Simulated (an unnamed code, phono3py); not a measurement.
**Phonon transport in Ge (Germanium, Fd-3m)**

Aim: the lattice thermal conductivity of Germanium against temperature, and which phonons carry it.

Main program and level: unnamed code; DFT LDA, scalar-relativistic, plane waves, PAW.

**What experiment says.**

For Ge, diamond (bulk Ge, quoted experimental value), “Highly heterogeneous epitaxy of flexoelectric BaTiO3-δ membrane on Ge” (2022, pmc:9151678) quotes earlier work: lattice constant a (conventional cubic cell) 5.658 Å [literature experimental value quoted without reference in the paper's DFT methods].

“Defect-free high Sn-content GeSn on insulator grown by rapid melting growth” (2016, pmc:5150248) reports for Ge, diamond cubic, by micro-Raman, 488 nm excitation (bulk Ge reference, 300 K): Raman mode (Ge-Ge mode (zone-centre optical phonon)) 301 cm⁻¹ [Bulk Ge reference spectrum shown for comparison; peak given only to the nearest 1 cm-1.].

### 1. Set-up

The structure is cubic, space group Fd-3m (No. 227). The conventional cell has a = 5.658 Å, b = 5.658 Å, c = 5.658 Å, α = 90.00°, β = 90.00°, γ = 90.00°. Ge has 4 Ge at 2.45 Å nearest.

### 2. A first coarse run

A cheap single point shows whether the cell is a metal or an insulator and how far it is from rest; that sets the k-mesh and the occupations of what follows.

File input.yaml:

```yaml
crystal:
  lattice:
    - [0.0, 2.82891, 2.82891]
    - [2.82891, 0.0, 2.82891]
    - [2.82891, 2.82891, 0.0]
  atoms:
    - { symbol: Ge, position: [0.0, 0.0, 0.0] }
    - { symbol: Ge, position: [0.25, 0.25, 0.25] }
kpoints:
  mp_grid: { grid: [6, 6, 6] }
hamiltonian:
  xc: lda
scf:
  occupations: { method: gaussian, width: 0.1 }
output:
  forces: true
  stress: true
  eigenvalues: true
```

Started as:

```console
$ dft run input.yaml --threads 16 --pin off --max-ram 30720MiB --backend cpu --events-out ev --progress --plain --runs-dir out
```

Numbers of over 12 decimals in the logs are rounded to 6 here.

The log of the run:

```text
Engine: dft, aarch64-unknown-linux-gnu
Pseudopotentials: kind: paw
Pseudopotential: Ge, paw, valence charge 14, recommended cutoff 420 eV (normal), Ge.paw
Functional definition: SPW92
  exchange = slater_x
  correlation = pw_c
Crystal: 2 atoms, lattice volume = 45.278 Å³
Basis set: ecut = 420 eV, 893 PW (Γ)
Bands: 18, of which v1, the nominal top of the filled ones, is band 14 counted from 1 (13 counted from 0)
Symmetry: 48 space group operations
Space group: Fd-3m (ITA 227), of the structure as read, at distance tolerance 3.6e-5 Å
k-points: 16 of 216
Non-local potential: Ge, projectors of the file, l = 0: 2, l = 1: 2, l = 2: 3, l = 3: 1
PAW form: soft (Blöchl's): semilocal exchange-correlation on the pseudo side does not see the compensation charge
PAW frozen core: Ge, regenerated for the run's functional, and the local potential with it (the file was generated under x = pbe(κ = 0.804, μ = 0.219515), c = pbe(β = 0.066725))
PAW one-centre angular grid: Ge, 590 points (default); XC on 64 Gauss nodes
Initial density: superposition of atomic densities (neutral atoms: chi_scale 0, normalization atom), corrected by the library's trained network
Initial wavefunctions: pseudopotential atomic-orbital guess
Functional: x = slater, c = lda
SCF iter   1: F=—  HF=-8431.391843 eV  |F-HF|=—  |Δ(HF+E_count)|=         —  Δρ=4.72e-3  dr2=4.06e-3  ethr=1.77e-3  ⟨swp⟩=5.6  Hψ=1330  notcnv=0
preconditioner: auto → none  [insulator: Δε(μ)=0.199 eV  Ē_g=23.459 eV  σ=0.100 eV  W_gap=0.59  n_scr=14 (ndim 8)  ℏωp=29.2 eV  f_vac=0.080  D(μ)=0.30/eV (n_scr^D=0)  ε∞_Penn≈2.5]
SCF iter   2: F=—  HF=-8431.389876 eV  |F-HF|=—  |Δ(HF+E_count)|=   1.97e-3  Δρ=2.45e-3  dr2=9.58e-4  ethr=1.45e-5  ⟨swp⟩=1.3  Hψ=421  notcnv=0
SCF iter   3: F=—  HF=-8431.389811 eV  |F-HF|=—  |Δ(HF+E_count)|=   6.46e-5  Δρ=5.92e-4  dr2=7.83e-5  ethr=3.42e-6  ⟨swp⟩=2.0  Hψ=448  notcnv=0
SCF iter   4: F=—  HF=-8431.389699 eV  |F-HF|=—  |Δ(HF+E_count)|=   1.12e-4  Δρ=1.71e-4  dr2=7.53e-6  ethr=2.80e-7  ⟨swp⟩=2.0  Hψ=486  notcnv=0
SCF iter   5: F=—  HF=-8431.389688 eV  |F-HF|=—  |Δ(HF+E_count)|=   1.10e-5  Δρ=5.23e-5  dr2=4.83e-7  ethr=2.69e-8  ⟨swp⟩=2.0  Hψ=514  notcnv=0
SCF iter   6: F=-8431.389687 eV  HF=-8431.389687 eV  |F-HF|=1.15e-7  |Δ(HF+E_count)|=   4.91e-7  Δρ=1.57e-5  dr2=4.67e-8  ethr=3.57e-10  ⟨swp⟩=4.8  Hψ=1179  notcnv=0
SCF 1 converged in 6 iterations: F = -8431.389687 eV  dr2 = 4.67e-8
  greatest PAW one-centre occupation: 0.998 electrons in one spin orbital (limit 2), on the Ge atom at site 1 (counted from 0), in its partial waves of l = 2
SCF converged after 6 iterations
Free energy (F): -8431.389687 eV
Harris-Foulkes:  -8431.389687 eV  (|F-HF|=1.15e-7)
Internal energy: -8431.388179 eV  (E = F + TS)
E sigma→0 (E₀):  -8431.388933 eV
Entropy (-TS):   -0.001508 eV (-0.754 meV/atom)
Fermi energy:    8.251769 eV
--- Per-component energies (eV) ---
  E_band       = -309.501814
  E_kinetic    = 224.152201
  E_local      = -4952.094821  (includes V_loc(G=0)·N_el)
  E_nonlocal   = 843.252610
  E_hartree    = 2169.919025
  E_xc         = -150.596912
  E_vxc        = -130.504566  (∫ρ·V_xc dr)
  E_paw        = -3882.702894  (= ΣΔE_a)
  E_vpaw       = -634.164674  (= ΣTr[D̂ρ^β])
  E_aug_tail   = 0.000667  (compensation charges beyond the density's cutoff)
  E_ewald      = -2687.134708
  E_core_change = 3.816652  (= ΣΔE_core)
  E_smearing   = -0.001508  (= −TS)
  E_closure    = -0.000000  (closes the sum)
  Σ components = -8431.389687   (vs F -8431.389687, Δ=0.00e0)
--- Forces (eV/Å), atoms counted from 1 ---
  atom   1  Ge     0.00000000    -0.00000000     0.00000000
  atom   2  Ge     0.00000000    -0.00000000    -0.00000000
  max |Σ_I F_I| component: 1.62e-17 eV/Å
--- Stress (GPa, compression-positive) ---
       -1.152770       0.000000      -0.000000
       -0.000000      -1.152770       0.000000
        0.000000       0.000000      -1.152770
  P = ⅓ Tr σ = -1.1528 GPa (-11.528 kbar)
--- Band table (eV; the first three rows and the last of 16) ---
  k-point 0: bands = [... 10 lower, -4.5498, 8.0798, 8.2693, 8.2693, 8.2693, 10.7927, 10.7927, 10.7927]
  k-point 1: bands = [... 10 lower, -4.2139, 5.0311, 7.7468, 7.7468, 9.0988, 11.4823, 11.4823, 12.3259]
  k-point 2: bands = [... 10 lower, -3.2830, 2.1265, 7.1028, 7.1028, 8.5409, 12.0126, 12.0126, 15.1604]
  k-point 15: bands = [... 10 lower, -0.6004, -0.6004, 4.5253, 4.5253, 10.8867, 10.8867, 14.7545, 14.7545]
```

Run time: 0.57 s. Hardware: 16 threads of Arm Neoverse N1, shared host; peak memory 0.32 GiB; 2.2 s of CPU time.

Numbers from this step:

```yaml
pressure: -1.153 GPa
volume_per_atom: 22.64 Å³
gap_on_the_k_mesh: 0 eV
```

The start is under -1.2 GPa at this level and looks like a metal on this mesh.

### 3. Relaxation

Phonons are second derivatives about a minimum, so cell and atoms are relaxed first, inside the symmetry of the start.

input.yaml, the sections that differ from step 2:

```yaml
kpoints:
  mp_grid: { grid: [14, 14, 14] }
output:
  forces: true
  stress: true
  eigenvalues: true
  write_density: true
  write_potential: true
  elf: true
  volumetric_format: npy
relax:
  adjacent_minimum: "off"
  f_tol: 0.005
  max_steps: 80
  cell: { stress_tol: 0.05 }
# crystal, hamiltonian, scf: as in step 2
```

The log of the run:

```text
[...]
Crystal: 2 atoms, lattice volume = 45.278 Å³
Basis set: ecut = 420 eV, 893 PW (Γ)
Bands: 18, of which v1, the nominal top of the filled ones, is band 14 counted from 1 (13 counted from 0)
Symmetry: 48 space group operations
[...]
k-points: 104 of 2744
[...]
SCF iter   1: F=—  HF=-8431.438670 eV  |F-HF|=—  |Δ(HF+E_count)|=         —  Δρ=4.99e-3  dr2=4.55e-3  ethr=1.77e-3  ⟨swp⟩=5.7  Hψ=8769  notcnv=0
[...]
SCF iter   8: F=-8431.436611 eV  HF=-8431.436611 eV  |F-HF|=2.32e-8  |Δ(HF+E_count)|=   3.22e-7  Δρ=6.57e-6  dr2=9.31e-9  ethr=3.57e-10  ⟨swp⟩=7.7  Hψ=12022  notcnv=0
SCF 1 converged in 8 iterations: F = -8431.436611 eV  dr2 = 9.31e-9
[...]
relax step   1: F+E_penalty+E_count = -8431.43661110 eV  Δ(F+E_penalty+E_count) = +0.000e0 eV  max|allowed force component| = 1.041e-17 eV/Å  Δτ_max = 0.0000 Å  P = -1.299 GPa  Ω = 45.278 Å³  (8 SCF iters, dr2 threshold 1.00e-7 eV, accepted)
Crystal: 2 atoms, lattice volume = 44.586 Å³
[...]
iter 1 solved again at ethr=1.14e-6 eV; its pass at ethr=3.10e-3 eV (dr2=3.20e-4 eV) is discarded
[...]
SCF iter   5: F=-8431.440115 eV  HF=-8431.440115 eV  |F-HF|=6.50e-8  |Δ(HF+E_count)|=   1.33e-7  Δρ=9.49e-6  dr2=4.12e-8  ethr=7.14e-10  ⟨swp⟩=8.0  Hψ=12904  notcnv=0
SCF 2 converged in 5 iterations: F = -8431.440115 eV  dr2 = 4.12e-8
relax step   2: F+E_penalty+E_count = -8431.44011467 eV  Δ(F+E_penalty+E_count) = -3.504e-3 eV  max|allowed force component| = 5.551e-17 eV/Å  Δτ_max = 0.0000 Å  P = -0.257 GPa  Ω = 44.586 Å³  energy of the carried Pulay correction = +1.125e-4 eV  (5 SCF iters, dr2 threshold 2.00e-7 eV, accepted)
Crystal: 2 atoms, lattice volume = 44.419 Å³
[...]
SCF iter   3: F=-8431.440272 eV  HF=-8431.440272 eV  |F-HF|=1.02e-7  |Δ(HF+E_count)|=   2.36e-7  Δρ=2.06e-5  dr2=6.01e-8  ethr=5.88e-10  ⟨swp⟩=6.0  Hψ=11896  notcnv=0
SCF 3 converged in 3 iterations: F = -8431.440272 eV  dr2 = 6.01e-8
relax step   3: F+E_penalty+E_count = -8431.44027204 eV  Δ(F+E_penalty+E_count) = -1.574e-4 eV  max|allowed force component| = 3.412e-17 eV/Å  Δτ_max = 0.0000 Å  P = +0.008 GPa  Ω = 44.419 Å³  energy of the carried Pulay correction = +1.399e-4 eV  (3 SCF iters, dr2 threshold 1.65e-7 eV, accepted)
[...]
SCF iter   1: F=—  HF=-8431.440126 eV  |F-HF|=—  |Δ(HF+E_count)|=         —  Δρ=2.06e-5  dr2=4.36e-8  ethr=2.66e-7  ⟨swp⟩=2.3  Hψ=12754  notcnv=0
eigensolver tolerance schedule: the retry pair's looser diagonalisation over-reported the residual by 1706.96 of it (diagonalisation noise at 0.17 of the residual, at the tolerance the schedule requests for it); recorded, not acted on — ethr = c·dr2/N_el stays at c = 1.0e-1
[...]
SCF iter   2: F=—  HF=-8431.440125 eV  |F-HF|=—  |Δ(HF+E_count)|=   1.29e-6  Δρ=1.02e-5  dr2=2.76e-8  ethr=1.56e-10  ⟨swp⟩=2.0  Hψ=3339  notcnv=0
[...]
SCF iter   5: F=-8431.440125 eV  HF=-8431.440125 eV  |F-HF|=7.28e-12  |Δ(HF+E_count)|=    0.00e0  Δρ=4.19e-8  dr2=3.89e-13  ethr=1.00e-12  ⟨swp⟩=5.0  Hψ=6999  notcnv=0
SCF 4 converged in 5 iterations: F = -8431.440125 eV  dr2 = 3.89e-13
relax step   4: F+E_penalty+E_count = -8431.44012470 eV  Δ(F+E_penalty+E_count) = +1.473e-4 eV  max|allowed force component| = 6.187e-17 eV/Å  Δτ_max = 0.0000 Å  P = +0.010 GPa  Ω = 44.419 Å³  stress off target by 1.03e-2 GPa  SCF on the basis re-selected at this cell (its energy is not comparable with the rows above)  (5 SCF iters)
basis re-selected at this cell: Δ(F+E_penalty+E_count) = +1.473e-4 eV, ΔP = +0.002 GPa vs the last step (what re-selecting the basis moved, of the pressure what is left beyond the Pulay correction that the steps carried, after the strain that the cell walked since its last selection, with what the two solves' SCF thresholds leave and, on support functions, any second-order correction that the steps lacked; it is no m [...]
SCF converged after 5 iterations
Free energy (F): -8431.440125 eV
[...]
Internal energy: -8431.439908 eV  (E = F + TS)
E sigma→0 (E₀):  -8431.440016 eV
Entropy (-TS):   -0.000217 eV (-0.108 meV/atom)
Fermi energy:    8.539575 eV
[...]
--- Stress (GPa, compression-positive) ---
        0.010264       0.000000       0.000000
       -0.000000       0.010264      -0.000000
        0.000000       0.000000       0.010264
  P = ⅓ Tr σ = 0.0103 GPa (0.103 kbar)
--- Band table (eV; the first three rows and the last of 104) ---
  k-point 0: bands = [... 10 lower, -4.4493, 8.4997, 8.5152, 8.5152, 8.5152, 11.0513, 11.0513, 11.0513]
  k-point 1: bands = [... 10 lower, -4.3858, 7.1773, 8.3855, 8.3855, 9.3882, 11.2232, 11.2232, 11.3290]
  k-point 2: bands = [... 10 lower, -4.1971, 5.7565, 8.0904, 8.0904, 9.4853, 11.6146, 11.6146, 12.2634]
  k-point 103: bands = [... 10 lower, -0.4010, -0.4010, 4.5424, 4.5424, 12.1589, 12.1589, 13.8930, 13.8930]
--- Relaxed structure (3 steps of the walk, 3 accepted, 1 SCFs on fresh bases) ---
  F+E_penalty+E_count = -8431.44012470 eV   max|allowed force component| = 6.187e-17 eV/Å   (the final SCF, on the basis selected at the relaxed cell)
  cell:  # Å, volume = 44.4192 Å³
    - [0, 2.810910, 2.810910]
    - [2.810910, 0, 2.810910]
    - [2.810910, 2.810910, 0]
  atoms:
    - { symbol: Ge, position: [0, 0, 0] }
    - { symbol: Ge, position: [0.25, 0.25, 0.25] }
```

The job ended after 3.7 s (16 threads; peak memory 0.5 GiB).

Step by step:

```
step  energy less that of the first step (eV)  largest force component (eV/Å)  pressure (GPa)  volume (Å³)
   1                                   0.0000                          0.0000           -1.30        45.28
   2                                  -0.0035                          0.0000           -0.26        44.59
   3                                  -0.0037                          0.0000            0.01        44.42
  4*                                  -0.0035                          0.0000            0.01        44.42
```

Relaxation steps marked * repeat the geometry before them on a plane-wave basis chosen anew for their cell, so energy and pressure can jump there.

The run keeps the 48 symmetry operations that it works with, so distortions that break them were not tested.

```csv
"conventional cell, symmetrised",before,after,change
a (Å),5.658,5.622,-0.6 %
b (Å),5.658,5.622,-0.6 %
c (Å),5.658,5.622,-0.6 %
volume (Å³/atom),22.64,22.21,-1.9 %
```

The relaxed structure:

```xyz
2
Lattice="0.0000 2.8109 2.8109 2.8109 0.0000 2.8109 2.8109 2.8109 0.0000" Properties=species:S:1:pos:R:3 pbc="T T T"
Ge    0.0000    0.0000    0.0000
Ge    1.4055    1.4055    1.4055
```

Numbers from this step:

```
pressure        : 0.01026 GPa
volume per atom : 22.21 Å³
```

ELF in the ac plane of a cell with a along [110], b along [-110] and c along [001] of the cube at fractional y = 0.000, with atoms of Ge within 0.2 Å of it. It is the smooth field of the valence electrons, not physical close to the nuclei.

Ten even steps from '_' (0.02) to '@' (0.69), each cell a mean:
```
____::==++****++--..______::==++****++--..__
__..==++++====++==::____..==++++====++==::__
::--++++--....==++==::::--++++--....==++==::
++####++..____--**##**++####++..____--**##**
**%%@@##--....++%%@@****%%@@##--....++%%@@**
==**@@@@**==++%%@@##====**@@@@**==++%%@@##==
__::**@@%%**##@@%%==..__::**@@%%**##@@%%==..
....++##**==++##**--__....++##**==++##**--__
..--++++--..::==++==::..--++++--..::==++==::
++++++--..____::==++++++++++--..____::==++++
**++--..______..::==++**++--..______..::==++
--::..__________..::----::..__________..::--
..____________________..____________________
________......________________......________
______..--==--::..__________..--==--::..____
```
Columns run along a (8.0 Å), rows up along c (5.6 Å), edges of the conventional cell, whose origin can differ from the input's. Atoms in or near the plane, at fractional coordinates: Ge at (0.00, 0.50), Ge at (0.50, 0.50), Ge at (0.25, 0.75), Ge at (0.75, 0.75).

Valence density in the ac plane of a cell with a along [110], b along [-110] and c along [001] of the cube at fractional y = 0.000, with atoms of Ge within 0.2 Å of it. It is the smooth field of the valence electrons, not physical close to the nuclei.

Ten steps, logarithmic in the rise over the least value, from '_' (0 e/Å³) to '@' (41 e/Å³), each cell a mean:
```
__________..____________________..__________
______....::::..____________....::::..______
______..==##**::..__________..==##**::..____
____..::**@@%%--..________..::**@@%%--..____
......::==##**--............::==##**--......
--::....::::::....::----::....::::::....::--
%%++::............--##%%++::............--##
@@**::..________..==%%@@**::..________..==%%
**--..__________..::++**--..__________..::++
::..______________....::..______________....
____________________________________________
____________________________________________
____________________________________________
____________________________________________
____________________________________________
```
Columns run along a (8.0 Å), rows up along c (5.6 Å), edges of the conventional cell, whose origin can differ from the input's. Atoms in or near the plane, at fractional coordinates: Ge at (0.00, 0.50), Ge at (0.50, 0.50), Ge at (0.25, 0.75), Ge at (0.75, 0.75).

Electrostatic potential energy in the ac plane of a cell with a along [110], b along [-110] and c along [001] of the cube at fractional y = 0.000, with atoms of Ge within 0.2 Å of it. With pseudopotentials it is smooth inside the atoms' cores, unlike the true potential.

Ten even steps from '0' (-33 eV) to '9' (12 eV), each cell a mean:
```
9999888999999998889999
9998544689999985446899
9985201379999852013799
9984000279999840002799
7885201378778852013787
2477534676324775346763
0158888873001588888730
0148999962001489999620
1268999974112689999741
5689999997556899999975
8999999999889999999998
9999999999999999999999
9999999999999999999999
9999999999999999999999
9999999999999999999999
```
Columns run along a (8.0 Å; values clipped at the 3rd and 97th percentile), rows up along c (5.6 Å), edges of the conventional cell, whose origin can differ from the input's. Atoms in or near the plane, at fractional coordinates: Ge at (0.00, 0.50), Ge at (0.50, 0.50), Ge at (0.25, 0.75), Ge at (0.75, 0.75).

The relaxation ends with a pressure of 0.01 GPa.

### 4. Relaxing to small residual forces and stress

The thresholds are tightened for a last relaxation ahead of the phonons, and where mesh or smearing change with them the cell follows.

File input.yaml:

```yaml
crystal:
  lattice:
    - [0.0, 2.8109102545, 2.8109102545]
    - [2.8109102545, 0.0, 2.8109102545]
    - [2.8109102545, 2.8109102545, 0.0]
  atoms:
    - { symbol: Ge, position: [0.0, 0.0, 0.0] }
    - { symbol: Ge, position: [0.25, 0.25, 0.25] }
kpoints:
  mp_grid: { grid: [15, 15, 15] }
hamiltonian:
  xc: lda
scf:
  occupations: { method: methfessel_paxton, width: 0.2 }
output:
  forces: true
  stress: true
  eigenvalues: true
relax:
  adjacent_minimum: "off"
  f_tol: 0.001
  max_steps: 60
  cell: { stress_tol: 0.01 }
```

The log of the run:

```text
[...]
Crystal: 2 atoms, lattice volume = 44.419 Å³
Basis set: ecut = 420 eV, 893 PW (Γ)
Bands: 18, of which v1, the nominal top of the filled ones, is band 14 counted from 1 (13 counted from 0)
Symmetry: 48 space group operations
[...]
k-points: 120 of 3375
[...]
k-point 119: bands = [... 10 lower, -0.6822, -0.1167, 4.3027, 4.7870, 12.0393, 13.1033, 13.4639, 13.4959]
--- Relaxed structure (2 steps of the walk, 2 accepted, 1 SCFs on fresh bases) ---
[...]
cell:  # Å, volume = 44.4243 Å³
    - [0, 2.811017, 2.811017]
    - [2.811017, 0, 2.811017]
    - [2.811017, 2.811017, 0]
  atoms:
    - { symbol: Ge, position: [0, 0, 0] }
    - { symbol: Ge, position: [0.25, 0.25, 0.25] }
[key lines of the parts left out:]
SCF converged after 7 iterations
Free energy (F): -8431.440138 eV
Fermi energy:    8.537750 eV
P = ⅓ Tr σ = 0.0022 GPa (0.022 kbar)
```

Elapsed: 3.7 s, on 16 threads; peak memory 0.5 GiB.

Little changed from the start: no atom moved by 0.005 Å and no cell edge by 0.1 %.

This step gave:

| Quantity | Value |
| --- | --- |
| pressure | 0.002227 GPa |

The residual pressure is 0.0022 GPa, small enough for phonons.

[end of part 1 of 3]

[Logs are printed without paths, hosts, clocks, repeated set-up lines and the standing remarks that a program may print on its own settings, such as how far it seeks lower states.]

[Hosts, paths, dates, database ids (printed as entryN), source tags and the programs' standing remarks are cut or masked in the printed files.]

[A step with changed settings may run another functional than the one named; its input shows which.]

[Pressures of single members of a volume series are the stress at the run's cutoff; with an incomplete basis they can lie off −dE/dV of the same runs, and they are not shown converged.]
